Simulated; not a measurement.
**The vacancy V_Th in ThSiO4 (I4_1/amd) at charge −4**

Aim: the structure, spin and electronic states of V_Th in ThSiO4 (I4_1/amd) with charge −4. The model is a cell of 96 host atoms with 1 Th taken out.

Calculated with an electronic-structure code; plane-wave PAW DFT, PBEsol; relaxation and single points of a defect supercell at fixed charge in a uniform background.

## 1. Starting point

The cell holds 95 atoms: 15 Th, 16 Si and 64 O. Its edges and angles: a = 11.891 Å, b = 11.891 Å, c = 11.891 Å, α = 106.3°, β = 106.3°, γ = 116.0°. It derives from ThSiO4 (space group I4_1/amd). Nearest the centre at fractional (0.750, 0.750, 0.500): O94 at 2.36 Å, O79 at 2.36 Å, O89 at 2.36 Å, O82 at 2.36 Å, O56 at 2.45 Å, O48 at 2.45 Å, O88 at 2.45 Å, O81 at 2.45 Å. The cell carries charge −4.

Screening for the image-charge correction: ε∞ = (3.70, 3.70, 3.93), ε0 = (13.49, 13.49, 12.00), from a response run on this crystal (DFPT, PBEsol) at that run's own cell.

The cell's shortest repeat is 11.9 Å.

## 2. Relaxing the atoms, PBEsol

Random displacements of about 0.05 Å break the site symmetry at the start, so that the relaxation can reach a distorted minimum if there is one. Forces are taken at the zone centre alone. The cell holds 4 electrons more than the neutral one, with a uniform background that keeps it neutral on the whole.

The input, qm4.relax/input.yaml:

```yaml
crystal:
  lattice:
    - [-3.56516472, 3.56516472, 3.15100378]
    - [3.56516472, -3.56516472, 3.15100378]
    - [3.56516472, 3.56516472, -3.15100378]
  atoms:
    - { symbol: Th, position: [0.5, 0.5, 0.0] }
    - { symbol: Th, position: [0.25, 0.75, 0.5] }
    - { symbol: Si, position: [0.0, 0.0, 0.0] }
    - { symbol: Si, position: [0.75, 0.25, 0.5] }
    - { symbol: O, position: [0.166937, 0.344175, 0.177237] }
    - { symbol: O, position: [0.7397, 0.416937, 0.322763] }
    - { symbol: O, position: [0.094175, 0.416937, 0.677237] }
    - { symbol: O, position: [0.166937, 0.9897, 0.822763] }
    - { symbol: O, position: [0.655825, 0.833063, 0.822763] }
    - { symbol: O, position: [0.583063, 0.2603, 0.677237] }
    - { symbol: O, position: [0.583063, 0.905825, 0.322763] }
    - { symbol: O, position: [0.0103, 0.833063, 0.177237] }
  supercell: [2, 2, 2]
  defects: [{ vacancy: 84 }]
total_charge: -4
basis:
  ecutwfc: 420
  xc_grid: 2
hamiltonian:
  xc: pbesol
  pseudopotentials: { kind: paw, paw: { folder: soft_1 }, xc_functional: pbe }
kpoints:
  mp_grid: { grid: [1, 1, 1] }
scf:
  occupations: { method: fixed }
  max_iter: 60
output:
  forces: true
  charged_corrections:
    epsilon: [3.7, 3.7, 3.93]
    static_epsilon: [13.49, 13.49, 12.0]
    defect_position: [0.75, 0.75, 0.5]
relax:
  f_tol: 0.02
  max_steps: 60
  random_displacement: { amplitude: 0.05, seed: 3243 }
checkpoint:
  write: "../qm4.relax.run"
  compress: false
  write_wavefunctions: true
  write_every: 100000
```

Started as:

```
$ dft run input.yaml --threads 4 --pin off --max-ram 17899MiB --backend cpu --events-out ev --progress --plain --runs-dir out
```

Numbers of over 12 decimals in the logs are rounded to 6 here.

The log of the run:

```text
[... repeated set-up lines and file paths are left out, and long positions are rounded to six places ...]
Engine: dft, aarch64-unknown-linux-gnu
Pseudopotentials: kind: paw
Pseudopotential: Th, paw, valence charge 12, recommended cutoff 420 eV (normal), soft_1/Th.paw
Pseudopotential: Si, paw, valence charge 4, recommended cutoff 420 eV (normal), soft_1/Si.paw
Pseudopotential: O, paw, valence charge 6, recommended cutoff 420 eV (normal), soft_1/O.paw
Functional definition: PBEsol
  exchange = pbesol_x
  correlation = pbesol_c
Crystal: 95 atoms, lattice volume = 1281.617 Å³
Basis set: ecut = 420 eV, 25017 PW (Γ), exchange–correlation on 160×160×160 points (8 copies of the dense FFT grid, shifted against one another)
Bands: 411, of which v1, the nominal top of the filled ones, is band 316 counted from 1 (315 counted from 0)
Symmetry: 1 space group operations
k-points: 1
Non-local potential: Th, projectors of the file, l = 0: 3, l = 1: 2, l = 2: 2, l = 3: 3
Non-local potential: Si, projectors of the file, l = 0: 2, l = 1: 2, l = 2: 1
Non-local potential: O, projectors of the file, l = 0: 2, l = 1: 2, l = 2: 1
PAW form: soft (Blöchl's): semilocal exchange-correlation on the pseudo side does not see the compensation charge
PAW frozen core: Th, regenerated for the run's functional, and the local potential with it (the file was generated under x = pbe(κ = 0.804, μ = 0.219515), c = pbe(β = 0.066725))
PAW frozen core: Si, regenerated for the run's functional, and the local potential with it (the file was generated under x = pbe(κ = 0.804, μ = 0.219515), c = pbe(β = 0.066725))
PAW frozen core: O, regenerated for the run's functional, and the local potential with it (the file was generated under x = pbe(κ = 0.804, μ = 0.219515), c = pbe(β = 0.066725))
PAW one-centre angular grid: Th, 590 points (default); XC on 64 Gauss nodes
PAW one-centre angular grid: Si, 110 points (default); XC on 64 Gauss nodes
PAW one-centre angular grid: O, 110 points (default); XC on 64 Gauss nodes
Initial density: superposition of atomic densities (chi_scale 0.1, normalization cell, long waves kept (reshape's long-wave potential 0.44 eV rms))
Initial wavefunctions: pseudopotential atomic-orbital guess
Functional: x = pbesol(κ = 0.804, μ = 0.123457), c = pbesol(β = 0.046)
SCF iter   1: F=—  HF=-241893.897585 eV  |F-HF|=—  |Δ(HF+E_count)|=         —  Δρ=6.11e-2  dr2=8.59e1  ethr=3.10e-3  ⟨swp⟩=4.0  Hψ=1344  notcnv=0  defer=81
preconditioner: auto → Resta (q_TF=auto, 2.425 Å⁻¹)  ε∞=5.8  [insulator: Δε(μ)=1.333 eV  Ē_g=11.559 eV  n_scr=312 (ndim 8)  ℏωp=25.4 eV  f_vac=0.003  ε∞_Penn≈5.8]
SCF iter   2: F=—  HF=-241877.600153 eV  |F-HF|=—  |Δ(HF+E_count)|=    1.63e1  Δρ=3.38e-2  dr2=2.09e1  ethr=3.10e-3  ⟨swp⟩=4.0  Hψ=744  notcnv=0  defer=88
SCF iter   3: F=—  HF=-241873.568866 eV  |F-HF|=—  |Δ(HF+E_count)|=    4.03e0  Δρ=1.75e-2  dr2=3.91e0  ethr=3.10e-3  ⟨swp⟩=6.0  Hψ=603  notcnv=0  defer=87
SCF iter   4: F=—  HF=-241872.943673 eV  |F-HF|=—  |Δ(HF+E_count)|=   6.25e-1  Δρ=5.23e-3  dr2=4.44e-1  ethr=6.18e-4  ⟨swp⟩=5.0  Hψ=677  notcnv=0  defer=93
SCF iter   5: F=—  HF=-241872.965168 eV  |F-HF|=—  |Δ(HF+E_count)|=   2.15e-2  Δρ=1.75e-3  dr2=5.32e-2  ethr=7.03e-5  ⟨swp⟩=3.0  Hψ=670  notcnv=0  defer=93
SCF iter   6: F=—  HF=-241872.992937 eV  |F-HF|=—  |Δ(HF+E_count)|=   2.78e-2  Δρ=1.32e-3  dr2=1.79e-2  ethr=8.42e-6  ⟨swp⟩=3.0  Hψ=629  notcnv=0  defer=93
SCF iter   7: F=—  HF=-241872.992698 eV  |F-HF|=—  |Δ(HF+E_count)|=   2.40e-4  Δρ=3.07e-4  dr2=1.08e-3  ethr=2.83e-6  ⟨swp⟩=3.0  Hψ=595  notcnv=0  defer=93
SCF iter   8: F=—  HF=-241872.995693 eV  |F-HF|=—  |Δ(HF+E_count)|=   3.00e-3  Δρ=1.26e-4  dr2=1.88e-4  ethr=1.71e-7  ⟨swp⟩=3.0  Hψ=671  notcnv=0  defer=93
SCF iter   9: F=—  HF=-241872.995752 eV  |F-HF|=—  |Δ(HF+E_count)|=   5.95e-5  Δρ=5.76e-5  dr2=3.93e-5  ethr=2.97e-8  ⟨swp⟩=3.0  Hψ=584  notcnv=0  defer=93
SCF iter  10: F=-241872.995768 eV  HF=-241872.995767 eV  |F-HF|=1.77e-6  |Δ(HF+E_count)|=   1.42e-5  Δρ=1.69e-5  dr2=4.02e-6  ethr=1.58e-9  ⟨swp⟩=6.0  Hψ=1312  notcnv=0
SCF 1 converged in 10 iterations: F = -241872.995768 eV  dr2 = 4.02e-6
  greatest PAW one-centre occupation: 0.981 electrons in one spin orbital (limit 2), on the Th atom at site 13 (counted from 0), in its partial waves of l = 0
relax step   1: F+E_penalty+E_count = -241872.99576841 eV  Δ(F+E_penalty+E_count) = +0.000e0 eV  max|allowed force component| = 7.346e0 eV/Å  Δτ_max = 0.0000 Å  (10 SCF iters, dr2 threshold 1.00e-5 eV, accepted)
[... the SCF cycles and remarks between the steps are left out from here to the last step ...]
relax step   2: F+E_penalty+E_count = -241877.10087352 eV  Δ(F+E_penalty+E_count) = -4.105e0 eV  max|allowed force component| = 3.811e0 eV/Å  Δτ_max = 0.1950 Å  (7 SCF iters, dr2 threshold 1.00e-4 eV, accepted)
relax step   3: F+E_penalty+E_count = -241878.49692283 eV  Δ(F+E_penalty+E_count) = -1.396e0 eV  max|allowed force component| = 6.769e-1 eV/Å  Δτ_max = 0.2000 Å  (6 SCF iters, dr2 threshold 1.00e-4 eV, accepted)
relax step   4: F+E_penalty+E_count = -241878.61062973 eV  Δ(F+E_penalty+E_count) = -1.137e-1 eV  max|allowed force component| = 3.967e-2 eV/Å  Δτ_max = 0.0493 Å  (5 SCF iters, dr2 threshold 2.86e-5 eV, accepted)
SCF iter   1: F=—  HF=-241878.610766 eV  |F-HF|=—  |Δ(HF+E_count)|=         —  Δρ=6.22e-4  dr2=2.44e-3  ethr=3.75e-6  ⟨swp⟩=6.0  Hψ=915  notcnv=0  defer=92
SCF iter   2: F=—  HF=-241878.610487 eV  |F-HF|=—  |Δ(HF+E_count)|=   2.79e-4  Δρ=3.47e-4  dr2=8.16e-4  ethr=3.86e-7  ⟨swp⟩=2.0  Hψ=423  notcnv=0  defer=92
SCF iter   3: F=—  HF=-241878.610409 eV  |F-HF|=—  |Δ(HF+E_count)|=   7.84e-5  Δρ=1.03e-4  dr2=1.15e-4  ethr=1.29e-7  ⟨swp⟩=3.0  Hψ=569  notcnv=0  defer=91
SCF iter   4: F=—  HF=-241878.610383 eV  |F-HF|=—  |Δ(HF+E_count)|=   2.57e-5  Δρ=2.71e-5  dr2=8.22e-6  ethr=1.82e-8  ⟨swp⟩=2.0  Hψ=620  notcnv=0  defer=89
SCF iter   5: F=—  HF=-241878.612746 eV  |F-HF|=—  |Δ(HF+E_count)|=   2.36e-3  Δρ=8.71e-6  dr2=1.16e-6  ethr=1.30e-9  ⟨swp⟩=2.0  Hψ=625  notcnv=0  defer=86
SCF iter   6: F=—  HF=-241878.612746 eV  |F-HF|=—  |Δ(HF+E_count)|=   2.13e-7  Δρ=5.17e-6  dr2=2.73e-7  ethr=1.84e-10  ⟨swp⟩=2.0  Hψ=625  notcnv=0  defer=86
SCF iter   7: F=-241878.612746 eV  HF=-241878.612746 eV  |F-HF|=5.09e-9  |Δ(HF+E_count)|=   3.43e-9  Δρ=1.38e-6  dr2=2.67e-8  ethr=1.58e-11  ⟨swp⟩=5.0  Hψ=1230  notcnv=0
SCF 5 converged in 7 iterations: F = -241878.612746 eV  dr2 = 2.67e-8
relax step   5: F+E_penalty+E_count = -241878.61274618 eV  Δ(F+E_penalty+E_count) = -2.116e-3 eV  max|allowed force component| = 7.199e-3 eV/Å  Δτ_max = 0.0101 Å  (7 SCF iters, accepted)
NSCF: frozen V_eff on 1 k-points
the band table was solved once a step of the walk had ended and its energy, with any forces and stress, was formed, with the checks that follow a solve (1866 applications of the Hamiltonian). They found nothing against the state; [...]
SCF converged after 7 iterations
Free energy (F): -241878.612746 eV
Harris-Foulkes:  -241878.612746 eV  (|F-HF|=5.09e-9)
Internal energy: -241878.612746 eV  (E = F + TS)
E sigma→0 (E₀):  -241878.612746 eV
Fermi energy:    7.369218 eV
--- Per-component energies (eV) ---
  E_band       = -1010.024875
  E_kinetic    = 15026.473033
  E_local      = -31573.629946  (includes V_loc(G=0)·N_el)
  E_nonlocal   = 5991.137385
  E_hartree    = 11236.437588
  E_xc         = -14416.956171
  E_vxc        = -9373.243943  (∫ρ·V_xc dr)
  E_paw        = -193125.475727  (= ΣΔE_a)
  E_vpaw       = -3553.686220  (= ΣTr[D̂ρ^β])
  E_aug_tail   = 0.050506  (compensation charges beyond the density's cutoff)
  E_ewald      = -35021.469414
  E_core_change = 4.819999  (= ΣΔE_core)
  E_smearing   = -0.000000  (= −TS)
  E_closure    = -0.000000  (closes the sum)
  E_deformation_potential = -67.737667  (in the stress; not in F)
  Σ components = -241878.612746   (vs F -241878.612746, Δ=0.00e0)
--- Forces (eV/Å), atoms counted from 1 ---
  atom   1  Th    -0.00070089     0.00240791     0.00006386
  atom   2  Th     0.00003707     0.00030594    -0.00183940
  [... 12 atoms left out ...]
  atom  15  Si    -0.00034073     0.00082822    -0.00410256
  [... 32 atoms left out ...]
  atom  48  O      0.00039699    -0.00234823     0.00180813
  [... 7 atoms left out ...]
  atom  56  O     -0.00038616     0.00095220    -0.00206163
  [... 22 atoms left out ...]
  atom  79  O      0.00069628     0.00016186     0.00441609
  [... 1 atom left out ...]
  atom  81  O     -0.00129861    -0.00040518     0.00186278
  atom  82  O     -0.00043133     0.00060884    -0.00448908
  [... 3 atoms left out ...]
  atom  86  Si     0.00237571    -0.00024626     0.00577962
  [... 1 atom left out ...]
  atom  88  O     -0.00137338     0.00079150    -0.00196318
  atom  89  O     -0.00090552     0.00083281     0.00396303
  [... 4 atoms left out ...]
  atom  94  O     -0.00083233    -0.00078489    -0.00396859
  [... 1 atom left out ...]
  max |Σ_I F_I| component: 2.55e-5 eV/Å
--- Charged-cell corrections in eV (Makov–Payne, q = -4.000 e, ε = [13.490, 13.490, 12.000]) ---
  F (periodic)     = -241878.612746  (uncorrected; the corrections below are reported, never added to it)
  E_corr1          = +2.360885  (monopole, q²α_M/2ε̄L, of the cell on which ε is isotropic)
  F Makov-Payne    = -241876.251861  (F + E_corr1; no measured alignment; for a localised charge, not one spread in a band: unchecked)
  no potential alignment in this run, which stands beside a crystal: run the host's input off dft write-host-input, and read the two finished runs by dft place-levels (neither reads a slab, a wire or a sheet, whose cell leaves a vacuum)
--- Band table (eV) ---
  k-point 0: bands = ["-29.5977", "-29.5928", "-29.5928", "-29.5882", [... 403 left out ...] "13.3298", "13.3299", "13.3452", "13.3602"]
--- Relaxed structure (5 steps of the walk, 5 accepted, 0 SCFs on fresh bases) ---
  F+E_penalty+E_count = -241878.61274618 eV   max|allowed force component| = 7.199e-3 eV/Å
  atoms:
    - { symbol: Th, position: [0.250870, 0.249340, 0.000311] }
    - { symbol: Th, position: [0.123637, 0.374363, 0.250158] }
    [... 12 atoms left out ...]
    - { symbol: Si, position: [0.000528, 0.001121, 0.500292] }
    [... 32 atoms left out ...]
    - { symbol: O, position: [0.028667, 0.933832, 0.595683] }
    [... 7 atoms left out ...]
    - { symbol: O, position: [0.566359, 0.471570, 0.404870] }
    [... 22 atoms left out ...]
    - { symbol: O, position: [0.537250, 0.706490, 0.331589] }
    [... 1 atom left out ...]
    - { symbol: O, position: [0.837835, 0.933867, 0.404954] }
    - { symbol: O, position: [0.793700, 0.625600, 0.331646] }
    [... 3 atoms left out ...]
    - { symbol: Si, position: [0.499067, 0.499655, 0.500270] }
    [... 1 atom left out ...]
    - { symbol: O, position: [0.566322, 0.662338, 0.595662] }
    - { symbol: O, position: [0.874581, 0.706560, 0.668971] }
    [... 4 atoms left out ...]
    - { symbol: O, position: [0.793717, 0.962922, 0.669012] }
    [... 1 atom left out ...]
```

Elapsed: 51 s, on 4 threads of Arm Neoverse V2, shared host; peak memory 1.9 GiB; 3.2 min of CPU time.

Step by step:

```tsv
step	energy less that of the first step (eV)	largest force component (eV/Å)
1	0.0000	7.3460
2	-4.1051	3.8110
3	-5.5012	0.6769
4	-5.6149	0.0397
5	-5.6170	0.0072
```

The atoms that moved most (Å, from the sites as typed, ahead of the random displacement, the mean shift of all atoms taken out):

```tsv
atom	dx	dy	dz	length
O48	0.000	0.097	0.213	0.234
O88	0.097	-0.001	-0.213	0.234
O81	0.001	-0.097	0.213	0.234
O56	-0.097	0.000	-0.213	0.234
Th38	0.000	-0.183	-0.101	0.209
Th85	-0.183	0.000	0.101	0.209
Th50	0.183	0.000	0.101	0.209
Th74	0.000	0.183	-0.101	0.209
```

The largest force component ends at 0.0072 eV/Å, within the tolerance of 0.02 eV/Å. The energy fell by 5.62 eV, counted from the randomly displaced start.

The atoms nearest to the centre after the run:

```tsv
atom	distance (Å)
O82	2.462
O89	2.466
O79	2.470
O94	2.474
O56	2.680
O48	2.681
O81	2.683
O88	2.686
```

(Part 1 of 2 ends here.)

[Logs are printed without paths, hosts, clocks, repeated set-up lines and the standing remarks that a program may print on its own settings, such as how far it seeks lower states.]

[Hosts, paths, dates, database ids (printed as entryN), source tags and the programs' standing remarks are cut or masked in the printed files.]

[A defect's name tells the site on which it was built; relaxed atoms can leave that site.]

[For some hosts the program warned that the k-mesh of the response run may be too coarse for force constants and the static dielectric constant; such warnings are not shown here.]
